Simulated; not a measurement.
# Meshes and cutoff for the phonons of KCl (Pm-3m)

Wanted: convergence of the phonons of KCl (Pm-3m) against cost.

Program: an electronic-structure code. Level of theory: DFT LDA, scalar-relativistic, plane waves, PAW; PAW set soft_1. Results are calculated unless marked as measured.

### Step 1. The structure

Symmetry: Pm-3m, No. 221, cubic system. Conventional cell: a = 3.637 Å, b = 3.637 Å, c = 3.637 Å, α = 90.00°, β = 90.00°, γ = 90.00°. Nearest to K lie 8 Cl at 3.15 Å. Nearest to Cl lie 8 K at 3.15 Å. Farther neighbours and most contacts between anions are not listed.

### Step 2. Relaxing to small forces for the phonons

Phonons need a cell at rest on their own settings, so the relaxation is repeated with tight tolerances on forces and stress on the k mesh and occupations of the first response run.

Input file input.yaml:

```yaml
crystal:
  lattice:
    - [3.6368270008, 0.0, 0.0]
    - [0.0, 3.6368270008, 0.0]
    - [0.0, 0.0, 3.6368270008]
  atoms:
    - { symbol: K, position: [0.0, 0.0, 0.0] }
    - { symbol: Cl, position: [0.5, 0.5, 0.5] }
kpoints:
  mp_grid: { grid: [8, 8, 8] }
hamiltonian:
  xc: lda
  pseudopotentials: { kind: paw, paw: { folder: soft_1 }, xc_functional: pbe }
scf:
  occupations: { method: fixed }
output:
  forces: true
  stress: true
  eigenvalues: true
relax:
  adjacent_minimum: "off"
  f_tol: 0.001
  max_steps: 60
  cell: { stress_tol: 0.01 }
```

Run with:

```bash
dft run input.yaml --threads 4 --pin off --max-ram 10240MiB --backend cpu --events-out ev --progress --plain --runs-dir out
```

Numbers of over 12 decimals in the logs are rounded to 6 here.

The program printed:

```text
Engine: dft, aarch64-unknown-linux-gnu
Pseudopotentials: kind: paw
Pseudopotential: K, paw, valence charge 9, recommended cutoff 420 eV (normal), soft_1/K.paw
Pseudopotential: Cl, paw, valence charge 7, recommended cutoff 420 eV (normal), soft_1/Cl.paw
Functional definition: SPW92
  exchange = slater_x
  correlation = pw_c
Crystal: 2 atoms, lattice volume = 48.103 Å³
[...]
--- Relaxed structure (2 steps of the walk, 2 accepted, 1 SCFs on fresh bases) ---
  F+E_penalty+E_count = -2544.23231958 eV   max|allowed force component| = 1.750e-30 eV/Å   (the final SCF, on the basis selected at the relaxed cell)
  cell:  # Å, volume = 48.0861 Å³
    - [3.636414, 0, 0]
    - [0, 3.636414, 0.0]
    - [0, 0.0, 3.636414]
  atoms:
    - { symbol: K, position: [0, 0, 0] }
    - { symbol: Cl, position: [0.5, 0.5, 0.5] }
[key lines of the parts left out:]
SCF converged after 8 iterations
Free energy (F): -2544.232320 eV
Fermi energy:    3.279776 eV
P = ⅓ Tr σ = -0.0053 GPa (-0.053 kbar)
```

Run time: 1.4 s. Hardware: 4 threads of Arm Neoverse V2, shared host; peak memory 0.28 GiB.

Little changed from the start: no atom moved by 0.005 Å and no cell edge by 0.1 %.

This step gave:

| Item | Value |
| --- | --- |
| pressure | -0.005261 GPa |
| gap on the k-mesh | 5.121 eV |
| volume per atom | 24.04 Å³ |
| direct gap on mesh | 5.359 eV |

The forces vanish by symmetry and the pressure is -0.005 GPa, within the tolerances set. The cell now holds 24.04 Å³/atom.

### Step 3. The dispersion

Stability and thermal properties need the whole zone. Linear response on a 4×4×4 q mesh gives force constants as far as a supercell of that size would, and the tensors from the zone-centre run are typed in so that the long-range dipole term is interpolated apart.

Input file input.yaml:

```yaml
crystal:
  lattice:
    - [3.6364136643, 0.0, 0.0]
    - [0.0, 3.6364136643, 0.0]
    - [0.0, 0.0, 3.6364136643]
  atoms:
    - { symbol: K, position: [0.0, 0.0, 0.0] }
    - { symbol: Cl, position: [0.5, 0.5, 0.5] }
kpoints:
  mp_grid: { grid: [8, 8, 8] }
hamiltonian:
  xc: lda
  pseudopotentials: { kind: paw, paw: { folder: soft_1 }, xc_functional: pbe }
scf:
  occupations: { method: fixed }
output:
  eigenvalues: true
phonons:
  method: dfpt
  qmesh: [4, 4, 4]
  temperatures: { t_max: 1000, t_step: 50 }
  qpath:
    path:
      - [[0.0, 0.0, 0.0], [0.0, 0.5, 0.0], [0.5, 0.5, 0.0], [0.0, 0.0, 0.0], [0.5, 0.5, 0.5], [0.0, 0.5, 0.0]]
      - [[0.5, 0.5, 0.5], [0.5, 0.5, 0.0]]
    npoints: 10
  non_analytic_term:
    high_frequency_dielectric_tensor: [[2.825, 0.0, 0.0], [0.0, 2.825, 0.0], [0.0, 0.0, 2.825]]
    born_effective_charges:
      - { species: K, tensor: [[1.1838, 0.0, 0.0], [0.0, 1.1838, 0.0], [0.0, 0.0, 1.1838]] }
      - { species: Cl, tensor: [[-1.1838, 0.0, 0.0], [0.0, -1.1838, 0.0], [0.0, 0.0, -1.1838]] }
    source: "zone-centre run at this cell"
```

The program printed:

```text
[...]
Crystal: 2 atoms, lattice volume = 48.086 Å³
Basis set: ecut = 420 eV, 925 PW (Γ), exchange–correlation on 50×50×50 points (8 copies of the dense FFT grid, shifted against one another)
Bands: 12, of which v1, the nominal top of the filled ones, is band 8 counted from 1 (7 counted from 0)
Symmetry: 48 space group operations
k-points: 35 of 512
[...]
SCF iter   1: F=—  HF=-2545.102696 eV  |F-HF|=—  |Δ(HF+E_count)|=         —  Δρ=5.19e-2  dr2=2.10e0  ethr=3.10e-3  ⟨swp⟩=4.2  Hψ=2327  notcnv=0  defer=34
[...]
SCF iter   9: F=-2544.232320 eV  HF=-2544.232320 eV  |F-HF|=4.55e-13  |Δ(HF+E_count)|=  6.82e-12  Δρ=1.54e-8  dr2=8.93e-14  ethr=1.00e-12  ⟨swp⟩=7.9  Hψ=2728  notcnv=0
SCF 1 converged in 9 iterations: F = -2544.232320 eV  dr2 = 8.93e-14
[...]
NSCF: frozen V_eff on 35 k-points
[...]
DFPT response loops at q = (0, 0, 0) (fractional): preconditioner auto → none (the input reference at scf.mixing.eps_inf says where Resta's filter doesn't serve); β = 0.50; Broyden in place of MSR1
[...]
SCF converged after 9 iterations
Free energy (F): -2544.232320 eV
[...]
Internal energy: -2544.232320 eV  (E = F + TS)
E sigma→0 (E₀):  -2544.232320 eV
Fermi energy:    3.279776 eV
[...]
--- Band table (eV; the first three rows and the last of 35) ---
  k-point 0: bands = [... 4 lower, -7.7641, 3.0414, 3.0414, 3.0414, 8.4008, 9.3085, 9.3085, 14.0882]
  k-point 1: bands = [... 4 lower, -7.7415, 2.6384, 3.0316, 3.0316, 8.8247, 9.4550, 9.7431, 14.0278]
  k-point 2: bands = [... 4 lower, -7.6768, 1.8462, 3.0067, 3.0067, 9.7503, 9.8798, 10.8160, 13.9515]
  k-point 34: bands = [... 4 lower, -8.0492, 1.4694, 1.4694, 1.4694, 12.2129, 12.2129, 12.2129, 13.6596]
--- Phonons (Γ-DFPT): 2 representative perturbations + reference (Σ response iterations 6) ---
  ASR residual: 1.347e-5 → 0.000e0 eV/Å²; symmetrization residual: 9.123e-7 eV/Å²
  ASR residual per site (eV/Å²): 1.35e-5 3.46e-6
  Γ frequencies (cm⁻¹): 0.00 0.00 0.00 136.06 136.06 136.06
--- Phonons (arbitrary-q DFPT): 10 irreducible q on the 4×4×4 mesh ---
  q = [0.0000, 0.0000, 0.0000] (star 1, of the zone-centre solve; hermiticity 1.44e-6, symmetrization 4.94e-13): 0.00 0.00 0.00 136.06 136.06 136.06
  q = [0.0000, 0.0000, 0.2500] (star 6, 4 solved perturbations in 640 linear systems a pass and spin channel, the states on 200 of 512 k-point pairs; hermiticity 5.10e-7, symmetrization 2.82e-13): 47.72 47.72 104.95 124.12 124.12 206.63
[...]
q = [0.0000, 0.2500, -0.5000] (star 12, 6 solved perturbations on 200 of 512 k-point pairs; hermiticity 2.06e-6, symmetrization 7.87e-14): 83.59 90.92 108.52 127.93 155.83 170.55
[...]
sum rule: each row above includes the acoustic sum rule's correction from the zone centre's row sums; it moved no ω² by more than (0.31 cm⁻¹)²
  mesh force constants: q→R imaginary residual 1.49e-18; ASR residual 1.347e-5 → 0.000e0 eV/Å²; symmetrization residual 1.332e-15 eV/Å²
  interpolated dispersion: 63 rows × 6 modes
  density of states and harmonic sums: on the 20×20×20 q-mesh, interpolated from the force constants of a 4×4×4 supercell (with the dipole–dipole term of supplied tensors)
  largest difference from the sums on the solved wave vectors: F 1.12e-2 eV, S 1.52e-5 and C_V 4.00e-6 eV/K
  zero-point energy: 0.045888 eV/cell   skipped modes (ω ≤ 0): 3   left out of the sums: 6.25e-5 of the cell's modes: C_V's classical limit lies that fraction below 3 k_B per atom; for a crystal, a wire or a layer, F and S can be off by more, and a phonons.interpolated_qmesh denser along its periods is the remedy for the sampling
```

The job ended after 67 s (4 threads; peak memory 0.67 GiB).

The column dr2 measures how far the density is from self-consistency, as an energy; F and HF (Harris–Foulkes) agree once it is small.

Numbers from this step:

- sum-rule residual before enforcement: 1.35e-5 eV/Å²
- lowest frequency on the path: 0 cm⁻¹
- point group: m-3m
- highest frequency on the path or at a solved wavevector: 214 cm⁻¹
- mean frequency: 123.4 cm⁻¹
- Debye temperature (second moment): 238 K
- logarithmic mean frequency: 117.8 cm⁻¹
- highest optical mode at the zone centre (no LO-TO term): 136.1 cm⁻¹
- lowest optical zone-centre mode: 136.1 cm⁻¹
- lowest mode on the q mesh (acoustic modes at Γ apart): 47.72 cm⁻¹
- zero-point energy per atom: 22.94 meV
- heat capacity at 300 K: 24.18 J/(mol atoms K)
- vibrational entropy at 300 K: 39.58 J/(mol atoms K)

Frequencies (cm⁻¹) solved at each irreducible wavevector; negative means imaginary. Frequencies by wavevector, by row:

```
q in reciprocal lattice units  star  mode 1  mode 2  mode 3  mode 4  mode 5  mode 6
                        0 0 0     1       0       0       0   136.1   136.1   136.1
                     0 0 0.25     6    47.7    47.7     105   124.1   124.1   206.6
                     0 0 -0.5     3      87      87    96.3    96.3   171.8   177.6
                  0 0.25 0.25    12    59.8    86.3   113.6   122.3   153.7     175
                  0 0.25 -0.5    12    83.6    90.9   108.5   127.9   155.8   170.6
                  0 -0.5 -0.5     3    80.1    84.9   116.2   116.2   169.1   169.1
               0.25 0.25 0.25     8      95      95   125.4   144.8   144.8   154.8
               0.25 0.25 -0.5    12   106.6   109.3   122.9   130.1   147.9   164.7
               0.25 -0.5 -0.5     6   107.8   121.1   121.1     128   162.4   162.4
               -0.5 -0.5 -0.5     1   128.4   128.4   128.4   153.1   153.1   153.1
```

Interpolated from a 4×4×4 q mesh, with the LO-TO term (at Γ the limit along the path; where Γ stands inside the path, tables give the limit on arrival). The phonon branches at the labelled points (cm⁻¹):

```
    point  branch 1  branch 2  branch 3  branch 4  branch 5  branch 6
        Γ         0         0         0       136       136       214
  halfway        48        48       105       124       124       207
        X        87        87        96        96       172       178
  halfway        84        91       108       128       156       171
        M        80        85       116       116       169       169
  halfway        60        86       114       122       154       175
        Γ         0         0         0       136       136       214
  halfway        95        95       125       145       145       155
        R       128       128       128       153       153       153
  halfway       107       109       123       130       148       165
        X        87        87        96        96       172       178
jump to R       128       128       128       153       153       153
  halfway       108       121       121       128       162       162
        M        80        85       116       116       169       169
```

The phonon branches as a text plot (rows in cm⁻¹):

```
    210 |****                   ****
    201 |    **                *    *
    192 |                     *
    183 |      *                     **
    174 |       ****         *         *              ****
    165 |      *  * *********                      *** *     ****
    156 |          **     ****          *  ********   *   ***
    147 |                     **        ****     *****     *
    138 |**   *           ***   ********           *        *
    129 |  *        *    *     **       ***  *****  *     *  *
    120 |   **     * ****    **            **    *****     ******
    111 |     *   * *** **   *         *           ** *     **
    103 |   *  * * *      *** *          **         ** **     *
     94 |       ****     ****        ** *             ** *    **
     85 |      **********    * *                        **     **
     76 |              ****   *        *
     67 |  *  *            **       ***
     58 |    *               * **
     49 | * *                 *
     40 |                      **   *
     31 |  *                    ** *
     22 |**                      * *
     13 |*                       *
      4 |                         *
         Γ      X      M          Γ            R        X|R     M
```

Symmetry leaves 10 wavevectors to solve. The lowest mode among them, the acoustic zeros apart, lies at q = (0, 0, 0.25) and is real, 47.7 cm⁻¹.

### Step 4. Another q mesh, q mesh 2×2×2

The q mesh is changed to 2×2×2, to see how far the force constants must reach.

input.yaml, as its differences from that of step 3:

```diff
@@ -19,3 +19,3 @@
   method: dfpt
-  qmesh: [4, 4, 4]
+  qmesh: [2, 2, 2]
   temperatures: { t_max: 1000, t_step: 50 }
```

The program printed:

```text
[...]
Crystal: 2 atoms, lattice volume = 48.086 Å³
Basis set: ecut = 420 eV, 925 PW (Γ), exchange–correlation on 50×50×50 points (8 copies of the dense FFT grid, shifted against one another)
Bands: 12, of which v1, the nominal top of the filled ones, is band 8 counted from 1 (7 counted from 0)
Symmetry: 48 space group operations
k-points: 35 of 512
[...]
SCF iter   1: F=—  HF=-2545.102696 eV  |F-HF|=—  |Δ(HF+E_count)|=         —  Δρ=5.19e-2  dr2=2.10e0  ethr=3.10e-3  ⟨swp⟩=4.2  Hψ=2327  notcnv=0  defer=34
[...]
SCF iter   9: F=-2544.232320 eV  HF=-2544.232320 eV  |F-HF|=4.55e-13  |Δ(HF+E_count)|=  6.82e-12  Δρ=1.54e-8  dr2=8.93e-14  ethr=1.00e-12  ⟨swp⟩=7.9  Hψ=2728  notcnv=0
SCF 1 converged in 9 iterations: F = -2544.232320 eV  dr2 = 8.93e-14
[...]
SCF converged after 9 iterations
Free energy (F): -2544.232320 eV
[...]
Internal energy: -2544.232320 eV  (E = F + TS)
E sigma→0 (E₀):  -2544.232320 eV
Fermi energy:    3.279776 eV
[...]
--- Band table (eV; the first three rows and the last of 35) ---
  k-point 0: bands = [... 4 lower, -7.7641, 3.0414, 3.0414, 3.0414, 8.4008, 9.3085, 9.3085, 14.0882]
  k-point 1: bands = [... 4 lower, -7.7415, 2.6384, 3.0316, 3.0316, 8.8247, 9.4550, 9.7431, 14.0278]
  k-point 2: bands = [... 4 lower, -7.6768, 1.8462, 3.0067, 3.0067, 9.7503, 9.8798, 10.8160, 13.9515]
  k-point 34: bands = [... 4 lower, -8.0492, 1.4694, 1.4694, 1.4694, 12.2129, 12.2129, 12.2129, 13.6596]
[...]
ASR residual: 1.347e-5 → 0.000e0 eV/Å²; symmetrization residual: 9.123e-7 eV/Å²
  ASR residual per site (eV/Å²): 1.35e-5 3.46e-6
  Γ frequencies (cm⁻¹): 0.00 0.00 0.00 136.06 136.06 136.06
--- Phonons (arbitrary-q DFPT): 4 irreducible q on the 2×2×2 mesh ---
[...]
interpolated dispersion: 63 rows × 6 modes
[...]
```

Elapsed: 14 s, on 4 threads; peak memory 0.46 GiB.

This step gave:

- mean frequency: 122.6 cm⁻¹
- Debye temperature (second moment): 237 K
- logarithmic mean frequency: 116.8 cm⁻¹
- lowest mode on the q mesh (acoustic modes at Γ apart): 80.11 cm⁻¹
- zero-point energy per atom: 22.79 meV
- vibrational entropy at 300 K: 39.79 J/(mol atoms K)

Frequencies (cm⁻¹) solved at each irreducible wavevector; negative means imaginary. Frequencies by wavevector, by row:

```
q in reciprocal lattice units  star  mode 1  mode 2  mode 3  mode 4  mode 5  mode 6
                        0 0 0     1       0       0       0   136.1   136.1   136.1
                     0 0 -0.5     3      87      87    96.3    96.3   171.8   177.6
                  0 -0.5 -0.5     3    80.1    84.9   116.2   116.2   169.1   169.1
               -0.5 -0.5 -0.5     1   128.4   128.4   128.4   153.1   153.1   153.1
```

Interpolated from a 2×2×2 q mesh, rough between the solved points, with the LO-TO term (at Γ the limit along the path; where Γ stands inside the path, tables give the limit on arrival). Phonon branches along the path, in cm⁻¹:

```
    point  branch 1  branch 2  branch 3  branch 4  branch 5  branch 6
        Γ         0         0         0       136       136       214
  halfway        47        47       103       124       124       207
        X        87        87        96        96       172       178
  halfway        84        91       110       124       158       169
        M        80        85       116       116       169       169
  halfway        59        83       114       122       154       175
        Γ         0         0         0       136       136       214
  halfway        90        90       130       143       143       153
        R       128       128       128       153       153       153
  halfway       107       108       119       124       152       164
        X        87        87        96        96       172       178
jump to R       128       128       128       153       153       153
  halfway       107       120       120       124       163       163
        M        80        85       116       116       169       169
```

The phonon branches as a text plot (rows in cm⁻¹):

```
    210 |****                   ****
    201 |    **                *    *
    192 |                     *      **
    183 |      *
    174 |       ****         *         *              ****
    165 |      *  ***********                      *** *     ****
    156 |           *     ****          *  ************   ***
    147 |                     **        *****    *
    138 |**   *           ***   ********          *        **
    129 |  *        *    *     **       ***  ****  *      *
    120 |   **     * ****    **            **    *****     ******
    111 |     *   * **  **   *         *   *       ****     **
    103 |   *  * ***      *** *          **         *****     *
     94 |       ****     ****        ** *             ****    **
     85 |      **********    * *                        **     **
     76 |              ****            *
     67 |  *  *            ** *     *
     58 |    *               *  *    **
     49 |   *                 **
     40 | *                    **   *
     31 |  *                     * *
     22 |**                     ** *
     13 |*                       *
      4 |                         *
         Γ      X      M          Γ            R        X|R     M
```

The mean frequency is 122.6 cm⁻¹, -0.8 cm⁻¹ against the base run.

On this path the spectrum ends at 214 cm⁻¹ (at Γ). No branch goes imaginary on this path.

### Step 5. Another q mesh, k-mesh 9×9×9, q mesh 3×3×3

The q mesh is changed to 3×3×3, to see how far the force constants must reach; the k mesh is 9×9×9, against 8×8×8 in the base run, so that the q mesh divides it.

input.yaml, as its differences from that of step 4:

```diff
@@ -9,3 +9,3 @@
 kpoints:
-  mp_grid: { grid: [8, 8, 8] }
+  mp_grid: { grid: [9, 9, 9] }
 hamiltonian:
@@ -19,3 +19,3 @@
   method: dfpt
-  qmesh: [2, 2, 2]
+  qmesh: [3, 3, 3]
   temperatures: { t_max: 1000, t_step: 50 }
```

The program printed:

```text
[...]
Crystal: 2 atoms, lattice volume = 48.086 Å³
Basis set: ecut = 420 eV, 925 PW (Γ), exchange–correlation on 50×50×50 points (8 copies of the dense FFT grid, shifted against one another)
Bands: 12, of which v1, the nominal top of the filled ones, is band 8 counted from 1 (7 counted from 0)
Symmetry: 48 space group operations
k-points: 35 of 729
[...]
k-point 34: bands = [... 4 lower, -8.0425, 1.5159, 1.5159, 1.5622, 11.8824, 12.1243, 12.1243, 13.6621]
[...]
ASR residual: 1.325e-5 → 0.000e0 eV/Å²; symmetrization residual: 5.231e-7 eV/Å²
  ASR residual per site (eV/Å²): 1.32e-5 6.82e-6
  Γ frequencies (cm⁻¹): 0.00 0.00 0.00 136.06 136.06 136.06
--- Phonons (arbitrary-q DFPT): 4 irreducible q on the 3×3×3 mesh ---
[...]
interpolated dispersion: 63 rows × 6 modes
[...]
[key lines of the parts left out:]
SCF converged after 9 iterations
Free energy (F): -2544.232323 eV
Fermi energy:    3.259905 eV
```

The job ended after 31 s (4 threads; peak memory 0.74 GiB).

Frequencies (cm⁻¹) solved at each irreducible wavevector; negative means imaginary. Frequencies by wavevector, by row:

```
q in reciprocal lattice units  star  mode 1  mode 2  mode 3  mode 4  mode 5  mode 6
                        0 0 0     1       0       0       0   136.1   136.1   136.1
                   0 0 0.3333     6    62.9    62.9   115.4   115.4   132.7   199.6
              0 0.3333 0.3333    12    72.1    99.8     103   139.2   158.1   161.7
         0.3333 0.3333 0.3333     8   113.4   113.4   124.3   149.1   149.1   151.1
```

The mean frequency is 123.2 cm⁻¹, -0.2 cm⁻¹ against the base run, whose k mesh differs too.

(Continued in part 2 of 4.)

[Logs are printed without paths, hosts, clocks, repeated set-up lines and the standing remarks that a program may print on its own settings, such as how far it seeks lower states.]

[Hosts, paths, dates, database ids (printed as entryN), source tags and the programs' standing remarks are cut or masked in the printed files.]
